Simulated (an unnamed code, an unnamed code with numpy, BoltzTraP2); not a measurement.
# Strain and the band edges of MgS

Aim: how do the band edges of MgS move and split under small strains? The cell was relaxed beforehand at this level; its volume lies 3.6 % under that of the starting entry.

Calculated with the unnamed code; DFT LDA, scalar-relativistic, plane waves, PAW.

Report form: the programs' logs are mostly left out.

## Step 1: Set-up

Symmetry: P6_3mc, No. 186, hexagonal system. The conventional cell has a = 3.985 Å, b = 3.985 Å, c = 6.358 Å, α = 90.00°, β = 90.00°, γ = 120.00°. Mg has 4 S at 2.42 to 2.43 Å nearest. Nearest to S lie 4 Mg at 2.42 to 2.43 Å. Farther neighbours and most contacts between anions are not listed.

## Step 2: Tighter thresholds

The runs that follow take small differences, which need a base closer to rest than an ordinary relaxation gives.

Contents of input.yaml:

```yaml
crystal:
  lattice:
    - [3.9852273247, 0.0, 0.0]
    - [-1.9926136624, 3.451308103, 0.0]
    - [0.0, 0.0, 6.3583701837]
  atoms:
    - { symbol: Mg, position: [0.6666666667, 0.3333333333, 0.4965855029] }
    - { symbol: Mg, position: [0.3333333333, 0.6666666667, 0.9965855029] }
    - { symbol: S, position: [0.3333333333, 0.6666666667, 0.3784134971] }
    - { symbol: S, position: [0.6666666667, 0.3333333333, 0.8784134971] }
kpoints:
  mp_grid: { grid: [6, 6, 4] }
hamiltonian:
  xc: lda
scf:
  occupations: { method: fixed }
output:
  forces: true
  stress: true
  eigenvalues: true
relax:
  adjacent_minimum: "off"
  f_tol: 0.001
  max_steps: 60
  cell: { stress_tol: 0.01 }
```

Run with:

```
dft run input.yaml --threads 2 --pin off --max-ram 5120MiB --backend cpu --events-out ev --progress --plain --runs-dir out
```

Elapsed: 6.9 s, on 2 threads of Arm Neoverse V1, shared host; peak memory 0.35 GiB.

Little changed from the start: no atom moved by 0.005 Å and no cell edge by 0.1 %.

This step gave:

```yaml
free_energy: -5548.0444 eV
pressure: -2.25e-4 GPa
energy_per_atom: -1387.0111 eV
volume_per_atom: 21.86 Å³
vbm_k: 0, 0, 0
cbm_k: 0, 0, 0
gap_on_the_ground_state_mesh: 3.346 eV
direct_gap_on_the_ground_state_mesh: 3.346 eV
```

## Step 3: Curvature at the band edges

The curvature is taken from levels at small steps around each extremum, in 13 directions and at two step lengths.

Contents of input.yaml:

```yaml
crystal:
  lattice:
    - [3.9849427083, 0.0, 0.0]
    - [-1.9924713542, 3.451061618, 0.0]
    - [0.0, 0.0, 6.3593168071]
  atoms:
    - { symbol: Mg, position: [0.6666666667, 0.3333333333, 0.49657772] }
    - { symbol: Mg, position: [0.3333333333, 0.6666666667, 0.99657772] }
    - { symbol: S, position: [0.3333333333, 0.6666666667, 0.37842128] }
    - { symbol: S, position: [0.6666666667, 0.3333333333, 0.87842128] }
kpoints:
  mp_grid: { grid: [6, 6, 4] }
hamiltonian:
  xc: lda
scf:
  occupations: { method: gaussian, width: 0.01 }
  n_extra_bands: 10
output:
  eigenvalues: true
  eigenstates:
    kpoints:
      - [0.0, 0.0, 0.0]
      - [0.005073787, -0.002536893, 0.0]
      - [0.0, 0.004394028, 0.0]
      - [0.0, 0.0, 0.008096934]
      - [0.003587709, 0.001313193, 0.0]
      - [0.003587709, -0.004900902, 0.0]
      - [0.003587709, -0.001793854, 0.005725397]
      - [0.003587709, -0.001793854, -0.005725397]
      [... 151 more points cut here ...]
checkpoint:
  read: start.run
  write: ck
  compress: false
  write_wavefunctions: false
  write_every: 100000
```

Run time: 15 s. Hardware: 2 threads; peak memory 0.4 GiB.

Numbers from this step:

| Property | Result |
| --- | --- |
| gap | 3.346 eV |
| least direct gap at the extrema | 3.346 eV |

Principal masses from central differences at 0.008 and 0.03 1/Å; none where several bands meet, where no mass tensor could be fitted or where the gap at the point is too small for a parabola. Band extrema:

| band | point | k1 | k2 | k3 | valleys in the zone | degeneracy | E - E_VBM (eV) | direct gap there (eV) | m1 (m_e) | m2 (m_e) | m3 (m_e) | DOS mass of one valley (m_e) | conductivity mass (m_e) | non-parabolicity (1/eV) |
| --- | --- | --- | --- | --- | --- | --- | --- | --- | --- | --- | --- | --- | --- | --- |
| conduction | Γ | 0 | 0 | 0 | 1 | 1 | 3.346 | 3.346 | 0.244 | 0.253 | 0.253 | 0.25 | 0.25 | - |
| conduction | (0,-0.5,0.34) | 0 | -0.5 | 0.3412 | 6 | 1 | 4.221 | 4.903 | 0.354 | 0.39 | 0.979 | 0.513 | 0.468 | - |
| valence | Γ | 0 | 0 | 0 | 1 | 1 | 0 | 3.346 | 0.24 | 3.47 | 3.47 | 1.43 | 0.633 | - |

The refined gap is 3.346 eV, within a few meV of the value on the ground-state mesh.

## Step 4: Strained cell: uniform, +0.5 %

Uniform scaling of the cell gives the volume potentials and the stiffness against it.

The cell differs from the one that the last finished run ended in (a 3.985 → 4.005 Å, b 3.985 → 4.005 Å, c 6.359 → 6.391 Å).

Contents of input.yaml:

```yaml
crystal:
  lattice:
    - [4.0048674218, 0.0, 0.0]
    - [-2.0024337109, 3.4683169261, 0.0]
    - [0.0, 0.0, 6.3911133911]
  atoms:
    - { symbol: Mg, position: [0.6666666667, 0.3333333333, 0.49657772] }
    - { symbol: Mg, position: [0.3333333333, 0.6666666667, 0.99657772] }
    - { symbol: S, position: [0.3333333333, 0.6666666667, 0.37842128] }
    - { symbol: S, position: [0.6666666667, 0.3333333333, 0.87842128] }
kpoints:
  mp_grid: { grid: [6, 6, 4] }
hamiltonian:
  xc: lda
scf:
  occupations: { method: gaussian, width: 0.01 }
  n_extra_bands: 7
output:
  forces: true
  stress: true
  eigenvalues: true
  eigenstates: { kpoints: [[0.0, 0.0, 0.0], [0.0, 0.0, 0.0]] }
  write_potential: true
  volumetric_format: npy
relax:
  adjacent_minimum: "off"
  f_tol: 0.002
  max_steps: 30
```

The job ended after 4.7 s (2 threads; peak memory 0.35 GiB).

Hardly anything moved in the relaxation; the energy changed by under 0.2 meV an atom.

From the run's Fermi level; bands 1 to 16 are filled. Levels at the listed points:

```
k1  k2  k3  band 14 (eV)  band 15 (eV)  band 16 (eV)  band 17 (eV)  band 18 (eV)  band 19 (eV)
 0   0   0        -1.776        -1.776        -1.636         1.636         2.879         5.692
 0   0   0        -1.776        -1.776        -1.636         1.636         2.879         5.692
```

The pressure is -0.89 GPa.

## Step 5: Strained cell: uniform, -0.5 %

The same strain reversed: the difference of the two runs gives the linear term.

The cell differs from the one that the last finished run ended in (a 4.005 → 3.965 Å, b 4.005 → 3.965 Å, c 6.391 → 6.328 Å).

input.yaml, as its differences from that of step 4:

```diff
@@ -2,5 +2,5 @@
   lattice:
-    - [4.0048674218, 0.0, 0.0]
-    - [-2.0024337109, 3.4683169261, 0.0]
-    - [0.0, 0.0, 6.3911133911]
+    - [3.9650179947, 0.0, 0.0]
+    - [-1.9825089974, 3.4338063099, 0.0]
+    - [0.0, 0.0, 6.3275202231]
   atoms:
```

It took 6 s on 2 threads; peak memory 0.35 GiB; 12 s of CPU time.

No atom moved by 0.005 Å in the relaxation.

From the run's Fermi level; bands 1 to 16 are filled. Levels at the listed points:

```
k1  k2  k3  band 14 (eV)  band 15 (eV)  band 16 (eV)  band 17 (eV)  band 18 (eV)  band 19 (eV)
 0   0   0        -1.858        -1.858        -1.711         1.711         2.899         5.669
 0   0   0        -1.858        -1.858        -1.711         1.711         2.899         5.669
```

The pressure is 0.95 GPa.

## Step 6: Strained cell: along x, +0.5 %

A stretch along x gives the potentials and stresses for that axis.

The cell differs from the one that the last finished run ended in (a 3.965 → 4.005 Å, b 3.965 → 3.990 Å, c 6.328 → 6.359 Å).

input.yaml, as its differences from that of step 5:

```diff
@@ -2,5 +2,5 @@
   lattice:
-    - [3.9650179947, 0.0, 0.0]
-    - [-1.9825089974, 3.4338063099, 0.0]
-    - [0.0, 0.0, 6.3275202231]
+    - [4.0048674218, 0.0, 0.0]
+    - [-2.0024337109, 3.451061618, 0.0]
+    - [0.0, 0.0, 6.3593168071]
   atoms:
```

It took 11 s on 2 threads; peak memory 0.38 GiB; 22 s of CPU time.

Hardly anything moved in the relaxation; the energy changed by under 0.2 meV an atom.

From the run's Fermi level; bands 1 to 16 are filled. Levels at the listed points:

```csv
k1,k2,k3,band 14 (eV),band 15 (eV),band 16 (eV),band 17 (eV),band 18 (eV),band 19 (eV)
0,0,0,-1.822,-1.802,-1.656,1.656,2.867,5.639
0,0,0,-1.822,-1.802,-1.656,1.656,2.867,5.639
```

## Step 7: Strained cell: along x, -0.5 %

The opposite sign, so that central differences cancel the even orders.

The cell differs from the one that the last finished run ended in (a 4.005 → 3.965 Å, b 3.990 → 3.980 Å, γ 120.1 → 119.9°).

input.yaml, as its differences from that of step 6:

```diff
@@ -2,4 +2,4 @@
   lattice:
-    - [4.0048674218, 0.0, 0.0]
-    - [-2.0024337109, 3.451061618, 0.0]
+    - [3.9650179947, 0.0, 0.0]
+    - [-1.9825089974, 3.451061618, 0.0]
     - [0.0, 0.0, 6.3593168071]
```

The job ended after 14 s (2 threads; peak memory 0.38 GiB).

The steps of the relaxation:

```
step  energy less that of the first step (eV)  largest force component (eV/Å)
   1                                   0.0000                          0.0339
   2                                  -0.0002                          0.0172
   3                                  -0.0002                          0.0022
   4                                  -0.0002                          0.0001
```

The run keeps the 4 symmetry operations that it works with, so distortions that break them were not tested.

The relaxed structure:

```
Mg S
1.0
     3.96502    0.00000    0.00000
    -1.98251    3.45106    0.00000
     0.00000    0.00000    6.35932
Mg S
2 2
Direct
  0.66662 0.33323 0.49685
  0.33338 0.66677 0.99685
  0.33401 0.66803 0.37814
  0.66599 0.33197 0.87814
```

From the run's Fermi level; bands 1 to 16 are filled. Levels at the listed points:

```csv
k1,k2,k3,band 14 (eV),band 15 (eV),band 16 (eV),band 17 (eV),band 18 (eV),band 19 (eV)
0,0,0,-1.83,-1.81,-1.691,1.691,2.911,5.665
0,0,0,-1.83,-1.81,-1.691,1.691,2.911,5.665
```

From the first step to the last the energy fell by 0.000 eV, and the largest move was 0.005 Å (S4 and 1 other atom alike).

## Step 8: Strained cell: along z, +0.5 %

A stretch along z gives the potentials and stresses for that axis.

The cell differs from the one that the last finished run ended in (a 3.965 → 3.985 Å, c 6.359 → 6.391 Å; other edges change by under 0.2 %).

input.yaml, as its differences from that of step 7:

```diff
@@ -2,5 +2,5 @@
   lattice:
-    - [3.9650179947, 0.0, 0.0]
-    - [-1.9825089974, 3.451061618, 0.0]
-    - [0.0, 0.0, 6.3593168071]
+    - [3.9849427083, 0.0, 0.0]
+    - [-1.9924713542, 3.451061618, 0.0]
+    - [0.0, 0.0, 6.3911133911]
   atoms:
```

The job ended after 6.5 s (2 threads; peak memory 0.35 GiB).

From the run's Fermi level; bands 1 to 16 are filled. Levels at the listed points:

| k1 | k2 | k3 | band 14 (eV) | band 15 (eV) | band 16 (eV) | band 17 (eV) | band 18 (eV) | band 19 (eV) |
| --- | --- | --- | --- | --- | --- | --- | --- | --- |
| 0 | 0 | 0 | -1.782 | -1.782 | -1.671 | 1.671 | 2.924 | 5.72 |
| 0 | 0 | 0 | -1.782 | -1.782 | -1.671 | 1.671 | 2.924 | 5.72 |

## Step 9: Strained cell: along z, -0.5 %

The cell differs from the one that the last finished run ended in (c 6.391 → 6.328 Å).

input.yaml, as its differences from that of step 8:

```diff
@@ -4,3 +4,3 @@
     - [-1.9924713542, 3.451061618, 0.0]
-    - [0.0, 0.0, 6.3911133911]
+    - [0.0, 0.0, 6.3275202231]
   atoms:
```

Wall time 6.3 s (2 threads); peak memory 0.35 GiB; 12 s of CPU time.

From the run's Fermi level; bands 1 to 16 are filled. Levels at the listed points:

```
k1  k2  k3  band 14 (eV)  band 15 (eV)  band 16 (eV)  band 17 (eV)  band 18 (eV)  band 19 (eV)
 0   0   0         -1.85         -1.85        -1.676         1.676         2.854         5.643
 0   0   0         -1.85         -1.85        -1.676         1.676         2.854         5.643
```

## Step 10: Deformation potentials

Levels of different cells share no zero. Differences between bands need none; single edges are taken against the potential at the nuclei and a deep semicore band.

This step: DFT LDA, scalar-relativistic, plane waves, PAW (unnamed code with numpy post-processing).

Numbers from this step:

```
conduction volume potential             : -2.408 eV, from the deepest semicore band
valence volume potential                : 2.585 eV, from the deepest semicore band
longitudinal constants                  : 89.2, 89.2, 82.1 GPa, along x, y and z of the run's Cartesian frame, ions relaxed
modulus for uniform scaling (Voigt)     : 61.5 GPa
bulk modulus                            : 61.2 GPa
volume deformation potential of the gap : -4.994 eV, dE_gap/dlnV
pressure coefficient of the gap         : 75 meV/GPa
```

Central differences at +-0.005; hydro per unit volume strain; mean over a degenerate set; potential at the nuclei: smooth potential under a Gaussian of 0.2 Å, mean over atoms; neither reference gives absolute potentials. Deformation, by row:

```
strain        band  point  kx (Å⁻¹)  ky (Å⁻¹)  kz (Å⁻¹)  dE/d(strain), from the electrostatic potential at the nuclei (eV)  the same from the deepest semicore band (eV)  lowest branch less the mean (eV)  highest branch less the mean (eV)
 hydro  conduction      Γ         0         0         0                                                             -3.818                                        -2.408                                 -                                  -
 hydro     valence      Γ         0         0         0                                                              1.176                                         2.585                                 -                                  -
    xx  conduction      Γ         0         0         0                                                             -3.616                                        -2.098                                 -                                  -
    xx     valence      Γ         0         0         0                                                              3.337                                         4.855                                 -                                  -
    zz  conduction      Γ         0         0         0                                                             -4.216                                        -3.033                                 -                                  -
    zz     valence      Γ         0         0         0                                                             -3.203                                         -2.02                                 -                                  -
```

One per cent more volume, by uniform scaling, moves the gap of 3.35 eV by -50 meV.

## Step 11: Outcome

- conduction volume potential: -2.408 eV, from the deepest semicore band
- valence volume potential: 2.585 eV, from the deepest semicore band
- longitudinal constants: 89.2, 89.2, 82.1 GPa, along x, y and z of the run's Cartesian frame, ions relaxed
- modulus for uniform scaling (Voigt): 61.5 GPa
- bulk modulus: 61.2 GPa
- volume deformation potential of the gap: -4.994 eV, dE_gap/dlnV
- pressure coefficient of the gap: 75 meV/GPa

What this shows: The gap changes by -4.99 eV per unit of uniform volume strain, and by 75 meV per GPa of hydrostatic pressure. Uniform shrinking of the cell opens the gap. Pressure strains the axes unevenly, so the pressure coefficient follows from the strain along each axis and is not the volume potential over the bulk modulus. Differences between bands need no reference. Shifts of a single edge depend on the reference, and neither one used here is absolute. Below cubic symmetry pressure strains the axes unequally, so the pressure coefficient is built from the potentials along the axes and differs from −a/B.

[Launcher and loader lines and one remark on files are left out of these logs.]

[Logs are printed without paths, hosts, clocks, repeated set-up lines and the standing remarks that a program may print on its own settings, such as how far it seeks lower states.]

[Hosts, paths, dates, database ids (printed as entryN), source tags and the programs' standing remarks are cut or masked in the printed files.]
